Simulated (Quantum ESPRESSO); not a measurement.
# Y L₃-edge XANES of Sr2YTaO6 (I4/m), part 3 of 4

What does one-electron theory with a core hole give for the Y L₃ edge of Sr2YTaO6 (I4/m)?

Quantum ESPRESSO 7.5; X-ray absorption near-edge structure, plane-wave PAW PBEsol, one-electron final states by a Lanczos continued fraction.

So far. Step 2 (The field without a hole): The mesh shows a gap of 3.89 eV, so the hole is first treated in a charged cell, without the excited electron. Step 3 (Spectrum without a core hole, Y atom 2): Main maxima below 30 eV (height): 1.1 eV (2.52), 6.2 eV (1.94) and 19.7 eV (0.60). At an L edge the dipole rule selects empty d (and weakly s) states on the absorber, and the strong line at the onset measures the empty part of its d band.

## 7. Spectrum with FCH, Y atom 2

The Lanczos recursion gives the spectrum without computing empty bands; each polarisation needs a run of its own on the full k mesh. xe0 is set between filled and empty states, and states below it are cut. The file of filecore holds the core orbital, taken from the hole-free data set.

Input file xspectra.in:

```
&input_xspectra
   calculation='xanes_dipole', edge='L3'
   prefix='x', outdir='tmp', xiabs=2, xe0=10.2276
   xonly_plot=.false., x_save_file='xanes.sav'
   xniter=3000, xcheck_conv=20, xerror=0.005
   xcoordcrys=.false., xepsilon(1)=1, xepsilon(2)=0, xepsilon(3)=0
/
&plot
   xnepoint=413, xemin=-10, xemax=45, terminator=.true., cut_occ_states=.true.
   xgamma=0.4
/
&pseudos
   filecore='../Y.wfc'
/
&cut_occ
   cut_desmooth=0.1, cut_stepl=0.05, cut_stepu=0.05, cut_ierror=1e-5
/
4 4 4 0 0 0
```

xspectra_1.in, as its differences from xspectra.in of step 7:

```diff
@@ -5,3 +5,3 @@
    xniter=3000, xcheck_conv=20, xerror=0.005
-   xcoordcrys=.false., xepsilon(1)=1, xepsilon(2)=0, xepsilon(3)=0
+   xcoordcrys=.false., xepsilon(1)=0, xepsilon(2)=0, xepsilon(3)=1
 /
```

Started as:

```
> OMP_NUM_THREADS=1 mpirun --oversubscribe --bind-to none -np 4 xspectra.x -nk 4 -in xspectra.in > xspectra.out
```

Log:

```text
     [... banner and references ...]
Reading input_file

     calculation: xanes_dipole

     xepsilon  [cartesian coordinates]:   1.000000   0.000000   0.000000

     xonly_plot: FALSE
        => complete calculation: Lanczos + spectrum plot

     filecore (core-wavefunction file): ../Y.wfc

     main plot parameters:
        cut_occ_states: TRUE
        gamma_mode:  constant
        -> using xgamma [eV]:  0.40
        xemin [eV]: -10.00
        xemax [eV]:  45.00
        xnepoint:  413
        xe0 [eV]:  10.227600 (energy zero read in input file)

     WARNING: variable ef_r is obsolete

                      Reading SCF save directory: x.save

     tmp/x.save/

     Exchange-correlation= PBESOL
                           (   1   4  10   8   0   0   0)

     G-vector sticks info

                           Getting the Fermi energy

     From SCF save directory:
        ehomo [eV]:    8.7789 (highest occupied level)
        elumo [eV]:   11.6763 (lowest occupied level)
        ef    [eV]:    8.7789

     -> ef (in eV) will be written in x_save_file

                           Energy zero of the spectrum

     -> ef will NOT be used as energy zero of the spectrum
       (because xe0 read in input file)

     G-vector sticks info

     bravais-lattice index     =            0
     lattice parameter (alat)  =      10.9404  a.u.
     unit-cell volume          =     949.6583 (a.u.)^3
     number of atoms/cell      =           10
     number of atomic types    =            4
     number of electrons       =        80.00
     number of Kohn-Sham states=           44
     kinetic-energy cutoff     =      47.0000  Ry
     charge density cutoff     =     360.0000  Ry
     Exchange-correlation= PBESOL
                           (   1   4  10   8   0   0   0)

     celldm(1)=  10.940362  celldm(2)=   0.000000  celldm(3)=   0.000000
     celldm(4)=   0.000000  celldm(5)=   0.000000  celldm(6)=   0.000000

     crystal axes: (cart. coord. in units of alat)
               a(1) = (  -1.000000   0.000000   0.000000 )
               a(2) = (   0.000000   1.000000   0.000000 )
               a(3) = (   0.500000  -0.500000  -0.725224 )

     reciprocal axes: (cart. coord. in units 2 pi/alat)
               b(1) = ( -1.000000  0.000000 -0.689442 )
               b(2) = (  0.000000  1.000000 -0.689442 )
               b(3) = (  0.000000  0.000000 -1.378884 )

     PseudoPot. #1 for Ta:     Pseudo is Projector augmented-wave + core cor, Zval = 13.0

     ../pp/Y.pbesol-spn-kjpaw-2pch.UPF
     Pseudo is Projector augmented-wave + core cor, Zval = 12.0
     Shape of augmentation charge: PSQ
     Using radial grid of 1223 points,  6 beta functions with:
                l(1) =   0
                l(2) =   0
                l(3) =   1
                l(4) =   1
                l(5) =   2
                l(6) =   2
     Q(r) pseudized with 0 coefficients

     PseudoPot. #3 for Sr:     Pseudo is Projector augmented-wave + core cor, Zval = 10.0

     ../pp/O.pbesol-n-kjpaw.UPF
     Pseudo is Projector augmented-wave + core cor, Zval =  6.0
     Shape of augmentation charge: PSQ
     Using radial grid of 1095 points,  4 beta functions with:
                l(1) =   0
                l(2) =   0
                l(3) =   1
                l(4) =   1
     Q(r) pseudized with 0 coefficients

     atomic species   valence    mass     pseudopotential
     Ta               13.00     1.00000     Ta( 1.00)
     Y0               12.00     1.00000     Y ( 1.00)
     Sr               10.00     1.00000     Sr( 1.00)
     O                 6.00     1.00000     O ( 1.00)

      8 Sym. Ops., with inversion, found

   Cartesian axes

     site n.     atom                  positions (alat units)
         1        Ta     tau(   1) = (  -0.5000000   0.5000000   0.0000000  )
         2        Y0     tau(   2) = (   0.0000000   0.0000000   0.0000000  )
         3        Sr     tau(   3) = (   0.0000000   0.5000000  -0.3626121  )
         4        Sr     tau(   4) = (  -0.5000000  -0.0000000  -0.3626121  )
[...]
k(   63) = (  -0.7500000   0.7500000  -1.7236050), wk =   0.0312500
        k(   64) = (  -0.7500000   0.7500000  -2.0683260), wk =   0.0312500

     Dense  grid:   109507 G-vectors     FFT dimensions: (  72,  72,  72)

     Smooth grid:    41383 G-vectors     FFT dimensions: (  48,  48,  50)

     The potential is recalculated from file :
     tmp/x.save/charge-density

     Starting wfcs are   63 atomic wfcs
     Checking if some PAW data can be deallocated...

               Reading core wavefunction file for the absorbing atom

     ../Y.wfc successfully read

                              Attributing the PAW radii
                     for the absorbing atom [units: Bohr radius]

        PAW proj 1: r_paw(l= 0)= 2.10  (1.5*r_cut)
        PAW proj 2: r_paw(l= 0)= 2.10  (1.5*r_cut)
        PAW proj 3: r_paw(l= 1)= 2.40  (1.5*r_cut)
        PAW proj 4: r_paw(l= 1)= 2.40  (1.5*r_cut)
        PAW proj 5: r_paw(l= 2)= 2.70  (1.5*r_cut)
        PAW proj 6: r_paw(l= 2)= 2.70  (1.5*r_cut)

        NB: The calculation will not necessary use all these r_paw values.
            - For a edge in the electric-dipole approximation,
              only the r_paw(l=1) values are used.
            - For a K edge in the electric-quadrupole approximation,
              only the r_paw(l=2) values are used.

            - For a L2 or L3 edge in the electric-quadrupole approximation,

              all projectors (s, p and d) are used.

     init_gipaw_1: projectors nearly linearly dependent:
     ntyp =  1, l/n1/n2 =  1 2 1  0.99598830
     init_gipaw_1: projectors nearly linearly dependent:
     ntyp =  1, l/n1/n2 =  2 2 1  0.99572329

                          Starting XANES calculation
                     in the electric dipole approximation
     Method of calculation based on the Lanczos recursion algorithm
        - STEP 1: Construction of a kpoint-dependent Lanczos basis,
          in which the Hamiltonian is tridiagonal (each 'iter'
          corresponds to the calculation of one more Lanczos vector)
        - STEP 2: Calculation of the cross-section as a continued fraction
          averaged over the k-points.

     ... Begin STEP 1 ...

        Radial transition matrix element(s) used in the calculation of the
        initial vector of the Lanczos basis (|tilde{phi}_abs> normalized)
l =  2    Radial matrix element proj. ( 1)=    0.02875633
l =  2    Radial matrix element proj. ( 2)=    0.03578581
l =  0    Radial matrix element proj. ( 1)=    0.00960131
l =  0    Radial matrix element proj. ( 2)=    0.01095729
NB: the    16 k-point are not all listed below because npool=  4

               Lanczos Number                 1  of            4

        |-------------------------------------------------------------
        ! k-point #     1:  ( 0.0000,  0.0000, -0.0000),  0.0312,   1
        |-------------------------------------------------------------
        |   Norm of the initial Lanczos vector: 0.36795841E-01
        |   Estimated error at iter     20:   1.01158181
        |   Estimated error at iter     40:   0.44147224
        |   Estimated error at iter     60:   0.41840733
        |   Estimated error at iter     80:   0.16827176
        |   Estimated error at iter    100:   0.19453516
[...]
!   => CONVERGED at iter    280 with error=  0.00467535
        |-------------------------------------------------------------
        ! k-point #     2:  ( 0.0000,  0.0000, -0.3447),  0.0312,   1
        |-------------------------------------------------------------
        |   Norm of the initial Lanczos vector: 0.36800953E-01
[...]
|   Estimated error at iter    340:   0.00925449
        |   Estimated error at iter    360:   0.00865118
        |   Estimated error at iter    380:   0.01705497
        !   => CONVERGED at iter    400 with error=  0.00390073
        |-------------------------------------------------------------
     [... 61 further k-points ...]
        ! k-point #    16:  ( 0.0000,  0.7500, -1.5512),  0.0312,   1
        |-------------------------------------------------------------
        |   Norm of the initial Lanczos vector: 0.36804314E-01

     Results of STEP 1 successfully written in x_save_file
     x_save_file name:
     ->  xanes.sav
     x_save_file version:  2

     ... End STEP 1 ...

     ... Begin STEP 2 ...

     The spectrum is calculated using the following parameters:
        xe0 [eV]:   10.2276
        the occupied states are elimintate from the spectrum
        xemin [eV]: -10.00
        xemax [eV]:  45.00
        xnepoint:  413
        constant broadening parameter [eV]:    0.400
        Core level energy [eV]:  -2080.
         (from electron binding energy of neutral atoms in X-ray data booklet)

     Cross-section successfully written in xanes.dat

     ... End STEP 2 ...

                                END JOB XSpectra
```

It took 5.5 min on 4 MPI ranks of AMD EPYC 7R43, shared host; peak memory 0.19 GiB; 22 min of CPU time.

The Y L₃ spectrum, Y atom 2, full core hole (charged cell) (energy from the lowest empty level; intensity scaled to a mean of 1 over the first 20 eV; folded afterwards to Lorentzian half width 0.75 eV up to 4 eV, rising linearly to 1.75 eV at 25 eV; the points at xe0, where the cut of filled states can leave a spike, are interpolated; polarised curves are means over the symmetry-equivalent atoms):

```csv
E (eV),isotropic,ε ⊥ c,ε ∥ c
-2.0,0.15,0.15,0.16
-1.5,0.19,0.19,0.20
-1.0,0.25,0.25,0.26
-0.5,0.36,0.35,0.37
0.0,0.54,0.53,0.56
0.5,0.78,0.77,0.80
1.0,1.01,1.01,1.00
1.5,1.35,1.38,1.30
2.0,2.10,2.17,1.98
2.5,2.59,2.60,2.57
3.0,2.09,2.01,2.25
3.5,1.53,1.47,1.63
4.0,1.28,1.27,1.29
4.5,1.09,1.11,1.05
5.0,0.96,0.97,0.93
5.5,0.92,0.93,0.91
6.0,1.00,0.99,1.01
6.5,1.20,1.18,1.23
7.0,1.57,1.55,1.60
7.5,2.08,2.08,2.08
8.0,2.31,2.34,2.24
8.5,2.04,2.08,1.97
9.0,1.55,1.56,1.52
9.5,1.13,1.13,1.13
10.0,0.85,0.85,0.85
10.5,0.68,0.68,0.68
11.0,0.58,0.58,0.58
11.5,0.52,0.53,0.52
12.0,0.49,0.49,0.49
12.5,0.47,0.46,0.47
13.0,0.45,0.44,0.46
13.5,0.44,0.43,0.45
14.0,0.44,0.43,0.45
14.5,0.44,0.43,0.44
15.0,0.45,0.44,0.45
15.5,0.46,0.46,0.46
16.0,0.49,0.49,0.49
16.5,0.51,0.51,0.52
17.0,0.54,0.53,0.55
17.5,0.57,0.56,0.58
18.0,0.59,0.59,0.61
18.5,0.61,0.61,0.62
19.0,0.63,0.63,0.63
19.5,0.64,0.64,0.64
20.0,0.65,0.65,0.64
20.5,0.65,0.66,0.63
21.0,0.64,0.65,0.62
21.5,0.62,0.63,0.60
22.0,0.60,0.61,0.57
22.5,0.58,0.59,0.55
23.0,0.57,0.58,0.55
23.5,0.57,0.58,0.55
24.0,0.58,0.59,0.56
24.5,0.59,0.60,0.58
25.0,0.60,0.61,0.60
25.5,0.62,0.62,0.61
26.0,0.63,0.62,0.63
26.5,0.64,0.63,0.66
27.0,0.65,0.64,0.68
27.5,0.67,0.65,0.71
28.0,0.68,0.66,0.73
28.5,0.69,0.66,0.74
29.0,0.70,0.68,0.75
29.5,0.72,0.69,0.77
30.0,0.74,0.72,0.78
30.5,0.76,0.74,0.79
31.0,0.77,0.76,0.80
31.5,0.78,0.78,0.80
32.0,0.79,0.79,0.79
```

Main maxima below 30 eV (height): 2.4 eV (2.60), 7.9 eV (2.31) and 20.3 eV (0.65). 

## 8. Spectrum with FCH, other settings, Y atom 2

A test of how far the spectrum depends on this setting.

Changed against the first core-hole run: Lanczos tolerance from 0.005 to 0.1.

Edit xspectra.in of step 7 so:

```diff
@@ -4,3 +4,3 @@
    xonly_plot=.false., x_save_file='xanes.sav'
-   xniter=3000, xcheck_conv=20, xerror=0.005
+   xniter=3000, xcheck_conv=20, xerror=0.1
    xcoordcrys=.false., xepsilon(1)=1, xepsilon(2)=0, xepsilon(3)=0
@@ -17,2 +17,2 @@
 /
-4 4 4 0 0 0
+3 3 3 0 0 0
```

Log:

```text
     [... banner and references ...]
Reading input_file

     calculation: xanes_dipole

     xepsilon  [cartesian coordinates]:   1.000000   0.000000   0.000000

     xonly_plot: FALSE
        => complete calculation: Lanczos + spectrum plot

     filecore (core-wavefunction file): ../Y.wfc

     main plot parameters:
        cut_occ_states: TRUE
        gamma_mode:  constant
        -> using xgamma [eV]:  0.40
        xemin [eV]: -10.00
        xemax [eV]:  45.00
        xnepoint:  413
        xe0 [eV]:  10.227600 (energy zero read in input file)

[...]
Results of STEP 1 successfully written in x_save_file
     x_save_file name:
     ->  xanes.sav
     x_save_file version:  2

     ... End STEP 1 ...

     ... Begin STEP 2 ...

     The spectrum is calculated using the following parameters:
        xe0 [eV]:   10.2276
        the occupied states are elimintate from the spectrum
        xemin [eV]: -10.00
        xemax [eV]:  45.00
        xnepoint:  413
        constant broadening parameter [eV]:    0.400
        Core level energy [eV]:  -2080.
         (from electron binding energy of neutral atoms in X-ray data booklet)

     Cross-section successfully written in xanes.dat

     ... End STEP 2 ...

                                END JOB XSpectra
```

Elapsed: 59 s, on 4 MPI ranks; peak memory 0.19 GiB; 3.9 min of CPU time.

These settings depart from the first run's and aren't meant as converged.

This run also has another mesh (3×3×3 against 4×4×4), so the 2 % r.m.s. difference can't be laid on the changed setting alone. The highest intensity below 24 eV goes from 2.4 eV (2.60) to 2.6 eV (2.56).

```csv
E (eV),first run,this run
-2.0,0.15,0.16
-0.5,0.36,0.36
1.0,1.01,1.03
2.5,2.59,2.56
4.0,1.28,1.24
5.5,0.92,0.93
7.0,1.57,1.56
8.5,2.04,2.04
10.0,0.85,0.84
11.5,0.52,0.53
13.0,0.45,0.45
14.5,0.44,0.43
16.0,0.49,0.50
17.5,0.57,0.56
19.0,0.63,0.63
20.5,0.65,0.65
22.0,0.60,0.59
23.5,0.57,0.58
25.0,0.60,0.60
26.5,0.64,0.63
28.0,0.68,0.69
29.5,0.72,0.73
31.0,0.77,0.75
```

## 9. Spectrum with FCH, other settings, Y atom 2

This attempt departs from the first core-hole run: k mesh from sound to 1×1×1.

Edit xspectra.in of step 8 so:

```diff
@@ -4,3 +4,3 @@
    xonly_plot=.false., x_save_file='xanes.sav'
-   xniter=3000, xcheck_conv=20, xerror=0.1
+   xniter=3000, xcheck_conv=20, xerror=0.005
    xcoordcrys=.false., xepsilon(1)=1, xepsilon(2)=0, xepsilon(3)=0
@@ -17,2 +17,2 @@
 /
-3 3 3 0 0 0
+1 1 1 0 0 0
```

Started as:

```
> OMP_NUM_THREADS=1 mpirun --oversubscribe --bind-to none -np 4 xspectra.x -in xspectra.in > xspectra.out
```

Log:

```text
     [... banner and references ...]
Reading input_file

     calculation: xanes_dipole

     xepsilon  [cartesian coordinates]:   1.000000   0.000000   0.000000

     xonly_plot: FALSE
        => complete calculation: Lanczos + spectrum plot

     filecore (core-wavefunction file): ../Y.wfc

     main plot parameters:
        cut_occ_states: TRUE
        gamma_mode:  constant
        -> using xgamma [eV]:  0.40
        xemin [eV]: -10.00
        xemax [eV]:  45.00
        xnepoint:  413
        xe0 [eV]:  10.227600 (energy zero read in input file)

[...]
Results of STEP 1 successfully written in x_save_file
     x_save_file name:
     ->  xanes.sav
     x_save_file version:  2

     ... End STEP 1 ...

     ... Begin STEP 2 ...

     The spectrum is calculated using the following parameters:
        xe0 [eV]:   10.2276
        the occupied states are elimintate from the spectrum
        xemin [eV]: -10.00
        xemax [eV]:  45.00
        xnepoint:  413
        constant broadening parameter [eV]:    0.400
        Core level energy [eV]:  -2080.
         (from electron binding energy of neutral atoms in X-ray data booklet)

     Cross-section successfully written in xanes.dat

     ... End STEP 2 ...

                                END JOB XSpectra
```

It took 19 s on 4 MPI ranks; peak memory 0.16 GiB; 71 s of CPU time.

The run finished. A setting was moved off its sound value on purpose, so it serves as a test and not as the result.

The fault put into the input: the spectrum is summed over the zone centre alone.

Against the first run the r.m.s. difference is 38 %. Another feature, at 8.7 eV (2.73), becomes the highest below 24 eV; the one at 2.4 eV (2.60) is now at 3.2 eV (2.58).

```csv
E (eV),first run,this run
-2.0,0.15,0.22
-0.5,0.36,0.78
1.0,1.01,0.85
2.5,2.59,1.80
4.0,1.28,1.78
5.5,0.92,0.89
7.0,1.57,1.09
8.5,2.04,2.57
10.0,0.85,1.16
11.5,0.52,0.50
13.0,0.45,0.34
14.5,0.44,0.26
16.0,0.49,0.32
17.5,0.57,0.47
19.0,0.63,0.69
20.5,0.65,1.18
22.0,0.60,1.19
23.5,0.57,0.82
25.0,0.60,0.60
26.5,0.64,0.46
28.0,0.68,0.39
29.5,0.72,0.43
31.0,0.77,0.68
```

(Continued in part 4 of 4.)

[Banner, clock and machine lines of the logs are left out without a mark of their own.]

[Logs are printed without paths, hosts, clocks, repeated set-up lines and the standing remarks that a program may print on its own settings, such as how far it seeks lower states.]

[Hosts, paths, dates, database ids (printed as entryN), source tags and the programs' standing remarks are cut or masked in the printed files.]

[Lists of maxima count a maximum above −3 eV only where it reaches 4 % of the highest in the window and stands out from its surroundings by 2 % of it (1.5 % where it reaches 55 %); shoulders and weaker maxima are passed over, and of the rest the first, up to two pre-edge ones and the few strongest are named.]
